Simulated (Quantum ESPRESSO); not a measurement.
# CaF2 (Fluorite): functionals and potentials for phonons

How much do the vibrations of CaF2 (Fluorite) move from one level of theory to another?

Program: Quantum ESPRESSO 7.5. Level of theory: DFT LDA, scalar-relativistic, plane waves, PseudoDojo norm-conserving pseudopotentials. Results are calculated unless marked as measured.

**Measured values to reproduce.**

“Microwave characterisation of CaF2 at cryogenic temperatures using a dielectric resonator technique” (2012, arxiv:1209.0110) reports for CaF2, fluorite, by TE011 dielectric resonator (Bridgman-grown crystal machined into a cylinder, 81 K): static dielectric constant (real relative permittivity at 29.25 GHz, 81 K) 6.505 ± 0.026 [Microwave value at 29.25 GHz; uncertainty dominated by sample dimensions].

### 1. The structure

It takes space group Fm-3m (No. 225, cubic). The conventional cell has a = 5.462 Å, b = 5.462 Å, c = 5.462 Å, α = 90.00°, β = 90.00°, γ = 90.00°. Nearest to Ca lie 8 F at 2.37 Å. Nearest to F lie 4 Ca at 2.37 Å. Farther neighbours and most contacts between anions are not listed.

Structure file:

```
CELL_PARAMETERS angstrom
-2.73100 0.00000 2.73100
0.00000 2.73100 2.73100
-2.73100 2.73100 0.00000
ATOMIC_POSITIONS crystal
Ca 0.00000 0.00000 0.00000
F 0.75000 0.75000 0.75000
F 0.25000 0.25000 0.25000
```

### 2. A first look

Before anything dear is run, a loose run with smearing shows whether this is a metal and how far the cell is from rest.

probe.in

```
&CONTROL
  calculation = 'scf'
  prefix      = 'x'
  outdir      = './tmp'
  pseudo_dir  = './pseudo'
  tprnfor     = .true.
  tstress     = .true.
  verbosity   = 'high'
/
&SYSTEM
  ibrav       = 2
  celldm(1)   = 10.32168409
  nat         = 3
  ntyp        = 2
  ecutwfc     = 84.0
  occupations = 'smearing'
  smearing    = 'gaussian'
  degauss     = 0.01
/
&ELECTRONS
  conv_thr         = 1.0d-07
  mixing_beta      = 0.7
  electron_maxstep = 100
/
ATOMIC_SPECIES
 Ca     40.0780  Ca.upf
 F      18.9984  F.upf
ATOMIC_POSITIONS crystal
 Ca     0.000000000   0.000000000   0.000000000
 F      0.750000000   0.750000000   0.750000000
 F      0.250000000   0.250000000   0.250000000
K_POINTS automatic
 6 6 6 0 0 0
```

Started as:

```bash
> OMP_NUM_THREADS=1 mpirun -n 4 pw.x -nk 4 -in probe.in > probe.out
```

What it wrote:

```text
[banners, grids, parts of the stress and lines that vanish by symmetry left out]
Program PWSCF v.7.5
     bravais-lattice index     =            2
     lattice parameter (alat)  =      10.3217  a.u.
[...]
kinetic-energy cutoff     =      84.0000  Ry
     charge density cutoff     =     336.0000  Ry
     scf convergence threshold =      1.0E-07
[...]
Exchange-correlation= SLA  PW   NOGX NOGC
                           (   1   4   0   0   0   0   0)
[...]
48 Sym. Ops., with inversion, found
[...]
(     0          1          0      )
                  (     0          0          1      )
[...]
(  0.0000000  1.0000000  0.0000000 )
                  (  0.0000000  0.0000000  1.0000000 )
[...]
(     1          0         -1      )
                  (     0          0         -1      )
[...]
(     0          1         -1      )
                  (     0          1          0      )
[...]
( -1.0000000  0.0000000  0.0000000 )
                  (  0.0000000  1.0000000  0.0000000 )
[...]
number of k points=    16  Gaussian smearing, width (Ry)=  0.0100
[...]
End of self-consistent calculation
[...]
the Fermi energy is     9.3546 ev
!    total energy              =    -176.20077869 Ry
[...]
convergence has been achieved in   8 iterations
[...]
atom    1 type  1   force =     0.00000000    0.00000000    0.00000000
     atom    2 type  2   force =     0.00000000    0.00000000    0.00000000
     atom    3 type  2   force =     0.00000000    0.00000000    0.00000000
[...]
Total force =     0.000000     Total SCF correction =     0.000000
[...]
total   stress  (Ry/bohr**3)                   (kbar)     P=      -67.45
[...]
XML data file, charge density, pseudopotentials, collected wavefunctions

   JOB DONE.
```

The job ended after 3.4 s (4 MPI ranks of Intel Xeon 6975P-C (Granite Rapids), shared host; 12 s of CPU time).

Read from the output:

```yaml
volume_per_atom: 13.58 Å³
pressure: -6.745 GPa
gap_on_the_k_mesh: 6.947 eV
```

A gap of 6.9 eV opens on this mesh, so the crystal is taken as an insulator; the start stands at -6.7 GPa.

### 3. Relaxation

The relaxation runs at a cutoff a fifth above that of the response, since stress converges more slowly with the basis than frequencies do. Forces and stress are brought to rest with tight thresholds.

relax.in

```
&CONTROL
  calculation   = 'vc-relax'
  prefix        = 'x'
  outdir        = './tmp'
  pseudo_dir    = './pseudo'
  tprnfor       = .true.
  tstress       = .true.
  forc_conv_thr = 2.0d-05
  etot_conv_thr = 1.0d-07
  nstep         = 40
/
&SYSTEM
  ibrav       = 2
  celldm(1)   = 10.32168409
  nat         = 3
  ntyp        = 2
  ecutwfc     = 101
  occupations = 'fixed'
  nbnd        = 14
/
&ELECTRONS
  conv_thr         = 1.0d-11
  mixing_beta      = 0.7
  electron_maxstep = 100
/
&IONS
/
&CELL
  press_conv_thr = 0.2
/
ATOMIC_SPECIES
 Ca     40.0780  Ca.upf
 F      18.9984  F.upf
ATOMIC_POSITIONS crystal
 Ca     0.000000000   0.000000000   0.000000000
 F      0.750000000   0.750000000   0.750000000
 F      0.250000000   0.250000000   0.250000000
K_POINTS automatic
 6 6 6 0 0 0
```

Started as:

```bash
> OMP_NUM_THREADS=1 mpirun -n 4 pw.x -nk 4 -in relax.in > relax.out
```

What it wrote:

```text
[banners, grids, parts of the stress and lines that vanish by symmetry left out]
[banner, memory and clock lines left out]
Program PWSCF v.7.5

[...]
kinetic-energy cutoff     =     101.0000  Ry
     charge density cutoff     =     404.0000  Ry
     scf convergence threshold =      1.0E-11
[...]
energy convergence thresh.=      1.0E-07
     force convergence thresh. =      2.0E-05
     press convergence thresh. =      2.0E-01
     Exchange-correlation= SLA  PW   NOGX NOGC
                           (   1   4   0   0   0   0   0)
[...]
48 Sym. Ops., with inversion, found
[...]
number of k points=    16
[...]
End of self-consistent calculation
[...]
highest occupied, lowest unoccupied level (ev):     2.9672    9.9147
!    total energy              =    -176.20082588 Ry
[...]
convergence has been achieved in  12 iterations
[...]
atom    1 type  1   force =     0.00000000    0.00000000    0.00000000
     atom    2 type  2   force =     0.00000000    0.00000000    0.00000000
     atom    3 type  2   force =     0.00000000    0.00000000    0.00000000
     Total force =     0.000000     Total SCF correction =     0.000000
[...]
total   stress  (Ry/bohr**3)                   (kbar)     P=      -67.05
[...]
number of bfgs steps    =   0
[...]
CELL_PARAMETERS (alat= 10.32168409)
[...]
ATOMIC_POSITIONS (crystal)
Ca               0.0000000000        0.0000000000       -0.0000000000
F                0.7500000000        0.7500000000        0.7500000000
F                0.2500000000        0.2500000000        0.2500000000
[...]
New effective cutoffs (rho, wfc):  412.52  103.34
[...]
End of self-consistent calculation
[...]
highest occupied, lowest unoccupied level (ev):     3.3077   10.4606
!    total energy              =    -176.20426168 Ry
[...]
convergence has been achieved in   7 iterations
[...]
atom    1 type  1   force =     0.00000000    0.00000000    0.00000000
     atom    2 type  2   force =    -0.00000000    0.00000000   -0.00000000
     atom    3 type  2   force =    -0.00000000   -0.00000000    0.00000000
     Total force =     0.000000     Total SCF correction =     0.000000
[...]
total   stress  (Ry/bohr**3)                   (kbar)     P=      -40.87
[...]
number of bfgs steps    =   1
[...]
CELL_PARAMETERS (alat= 10.32168409)
[...]
ATOMIC_POSITIONS (crystal)
Ca               0.0000000000        0.0000000000       -0.0000000000
[...]
New effective cutoffs (rho, wfc):  426.89  106.94
[...]
End of self-consistent calculation
[...]
highest occupied, lowest unoccupied level (ev):     3.8426   11.3135
!    total energy              =    -176.20588854 Ry
[...]
convergence has been achieved in   9 iterations
[...]
atom    1 type  1   force =    -0.00000000    0.00000000   -0.00000000
     atom    2 type  2   force =     0.00000000    0.00000000   -0.00000000
     atom    3 type  2   force =     0.00000000    0.00000000    0.00000000
     Total force =     0.000000     Total SCF correction =     0.000000
[...]
total   stress  (Ry/bohr**3)                   (kbar)     P=        7.22
[...]
number of bfgs steps    =   2
[...]
CELL_PARAMETERS (alat= 10.32168409)
[...]
ATOMIC_POSITIONS (crystal)
[...]
New effective cutoffs (rho, wfc):  424.75  106.40
[...]
End of self-consistent calculation
[...]
highest occupied, lowest unoccupied level (ev):     3.7621   11.1854
!    total energy              =    -176.20593129 Ry
[...]
convergence has been achieved in   8 iterations
[...]
atom    1 type  1   force =     0.00000000    0.00000000    0.00000000
     atom    2 type  2   force =    -0.00000000   -0.00000000    0.00000000
     atom    3 type  2   force =     0.00000000    0.00000000   -0.00000000
     Total force =     0.000000     Total SCF correction =     0.000000
[...]
total   stress  (Ry/bohr**3)                   (kbar)     P=       -0.58
[...]
number of bfgs steps    =   3
[...]
CELL_PARAMETERS (alat= 10.32168409)
[...]
ATOMIC_POSITIONS (crystal)
[...]
New effective cutoffs (rho, wfc):  424.91  106.44
[...]
End of self-consistent calculation
[...]
highest occupied, lowest unoccupied level (ev):     3.7680   11.1949
!    total energy              =    -176.20593158 Ry
[...]
convergence has been achieved in   5 iterations
[...]
atom    1 type  1   force =     0.00000000    0.00000000   -0.00000000
     atom    2 type  2   force =    -0.00000000   -0.00000000    0.00000000
     atom    3 type  2   force =     0.00000000    0.00000000   -0.00000000
     Total force =     0.000000     Total SCF correction =     0.000000
[...]
total   stress  (Ry/bohr**3)                   (kbar)     P=       -0.01
[...]
number of bfgs steps    =   4
[...]
small trust_radius: resetting bfgs history
[...]
CELL_PARAMETERS (alat= 10.32168409)
[...]
ATOMIC_POSITIONS (crystal)
[...]
New effective cutoffs (rho, wfc):  424.91  106.44
[...]
End of self-consistent calculation
[...]
highest occupied, lowest unoccupied level (ev):     3.7681   11.1950
!    total energy              =    -176.20593158 Ry
[...]
convergence has been achieved in   2 iterations
[...]
atom    1 type  1   force =    -0.00000000   -0.00000000    0.00000000
     atom    2 type  2   force =     0.00000000   -0.00000000   -0.00000000
     atom    3 type  2   force =    -0.00000000    0.00000000    0.00000000
     Total force =     0.000000     Total SCF correction =     0.000000
[...]
total   stress  (Ry/bohr**3)                   (kbar)     P=       -0.00
[...]
bfgs converged in   6 scf cycles and   5 bfgs steps
[...]
End of BFGS Geometry Optimization
     Final enthalpy           =    -176.2059315784 Ry
     File ./tmp/x.bfgs deleted, as requested
[...]
CELL_PARAMETERS (alat= 10.32168409)
[...]
ATOMIC_POSITIONS (crystal)
[...]
F                0.7500000000        0.7500000000        0.7500000000
F                0.2500000000        0.2500000000        0.2500000000
[...]
Final scf calculation at the relaxed structure.
[...]
kinetic-energy cutoff     =     101.0000  Ry
     charge density cutoff     =     404.0000  Ry
     scf convergence threshold =      1.0E-13
[...]
press convergence thresh. =      2.0E-01
     Exchange-correlation= SLA  PW   NOGX NOGC
                           (   1   4   0   0   0   0   0)
[...]
48 Sym. Ops., with inversion, found
[...]
number of k points=    16
[...]
c_bands:  1 eigenvalues not converged
     c_bands:  1 eigenvalues not converged
     c_bands:  1 eigenvalues not converged
     c_bands:  1 eigenvalues not converged
[...]
End of self-consistent calculation
[...]
highest occupied, lowest unoccupied level (ev):     3.7681   11.1950
!    total energy              =    -176.20592231 Ry
[...]
convergence has been achieved in  11 iterations
[...]
atom    1 type  1   force =    -0.00000000   -0.00000000   -0.00000000
     atom    2 type  2   force =     0.00000000   -0.00000000    0.00000000
     atom    3 type  2   force =    -0.00000000    0.00000000   -0.00000000
     Total force =     0.000000     Total SCF correction =     0.000000
[...]
total   stress  (Ry/bohr**3)                   (kbar)     P=       -0.08
[...]
XML data file, charge density, pseudopotentials, collected wavefunctions
```

Run time: 19 s. Hardware: 4 MPI ranks.

The steps of the relaxation:

| step | energy less that of the first step (eV) | largest force (eV/Å) | pressure (GPa) | volume (Å³) |
| --- | --- | --- | --- | --- |
| 1 | 0.0000 | 0.0000 | -6.71 | 40.74 |
| 2 | -0.0467 | 0.0000 | -4.09 | 39.36 |
| 3 | -0.0689 | 0.0000 | 0.72 | 37.39 |
| 4 | -0.0695 | 0.0000 | -0.06 | 37.67 |
| 5 | -0.0695 | 0.0000 | 0.00 | 37.65 |
| 6 | -0.0695 | 0.0000 | 0.00 | 37.65 |
| 7 | -0.0693 | 0.0000 | -0.01 | 37.65 |

| conventional cell, symmetrised | before | after | change |
| --- | --- | --- | --- |
| a (Å) | 5.462 | 5.320 | -2.6 % |
| b (Å) | 5.462 | 5.320 | -2.6 % |
| c (Å) | 5.462 | 5.320 | -2.6 % |
| volume (Å³/atom) | 13.58 | 12.55 | -7.6 % |

Final coordinates:

```
CELL_PARAMETERS angstrom
-2.66021 0.00000 2.66021
0.00000 2.66021 2.66021
-2.66021 2.66021 0.00000
ATOMIC_POSITIONS crystal
Ca 0.00000 0.00000 0.00000
F 0.75000 0.75000 0.75000
F 0.25000 0.25000 0.25000
```

The last row of the table of steps is pw.x's closing run on a basis chosen anew for the final cell, so its energy can jump.

Numbers from this step:

- volume per atom: 12.55 Å³
- pressure: -0.008 GPa
- gap on the k-mesh: 7.427 eV

The volume changes by -7.6 % from the cell with which this run began.

### 4. Self-consistent run for the response

Perturbation theory inherits every error of the wavefunctions, so the threshold is set near the limit of the arithmetic. With a gap, occupations are fixed, which also allows the response to an electric field.

scf.in

```
&CONTROL
  calculation = 'scf'
  prefix      = 'x'
  outdir      = './tmp'
  pseudo_dir  = './pseudo'
  tprnfor     = .true.
  tstress     = .true.
/
&SYSTEM
  ibrav       = 2
  celldm(1)   = 10.05414028
  nat         = 3
  ntyp        = 2
  ecutwfc     = 84.0
  occupations = 'fixed'
  nbnd        = 14
/
&ELECTRONS
  conv_thr         = 1.0d-12
  mixing_beta      = 0.7
  electron_maxstep = 100
/
ATOMIC_SPECIES
 Ca     40.0780  Ca.upf
 F      18.9984  F.upf
ATOMIC_POSITIONS crystal
 Ca     0.000000000   0.000000000   0.000000000
 F      0.750000000   0.750000000   0.750000000
 F      0.250000000   0.250000000   0.250000000
K_POINTS automatic
 8 8 8 0 0 0
```

Started as:

```bash
> OMP_NUM_THREADS=1 mpirun -n 4 pw.x -nk 4 -in scf.in > scf.out
```

What it wrote:

```text
[banners, grids, parts of the stress and lines that vanish by symmetry left out]
[banner, memory and clock lines left out]
Program PWSCF v.7.5

[...]
kinetic-energy cutoff     =      84.0000  Ry
     charge density cutoff     =     336.0000  Ry
     scf convergence threshold =      1.0E-12
[...]
Exchange-correlation= SLA  PW   NOGX NOGC
                           (   1   4   0   0   0   0   0)
[...]
48 Sym. Ops., with inversion, found
[...]
number of k points=    29
[...]
End of self-consistent calculation
[...]
highest occupied, lowest unoccupied level (ev):     3.7680   11.1950
!    total energy              =    -176.20587435 Ry
[...]
convergence has been achieved in  14 iterations
[...]
atom    1 type  1   force =     0.00000000    0.00000000    0.00000000
     atom    2 type  2   force =     0.00000000    0.00000000    0.00000000
     atom    3 type  2   force =     0.00000000    0.00000000    0.00000000
     Total force =     0.000000     Total SCF correction =     0.000000
[...]
total   stress  (Ry/bohr**3)                   (kbar)     P=       -0.11
[...]
XML data file, charge density, pseudopotentials, collected wavefunctions
```

Run time: 7.2 s. Hardware: 4 MPI ranks; 28 s of CPU time.

Read from the output:

* pressure: -0.01100 GPa

The cell stands at -0.011 GPa, close enough for phonons.

(Part 1 of 6 ends here.)

[Host names and launcher messages were left out of these logs when they were recorded.]

[Logs are printed without paths, hosts, clocks, repeated set-up lines and the standing remarks that a program may print on its own settings, such as how far it seeks lower states.]

[Hosts, paths, dates, database ids (printed as entryN), source tags and the programs' standing remarks are cut or masked in the printed files.]
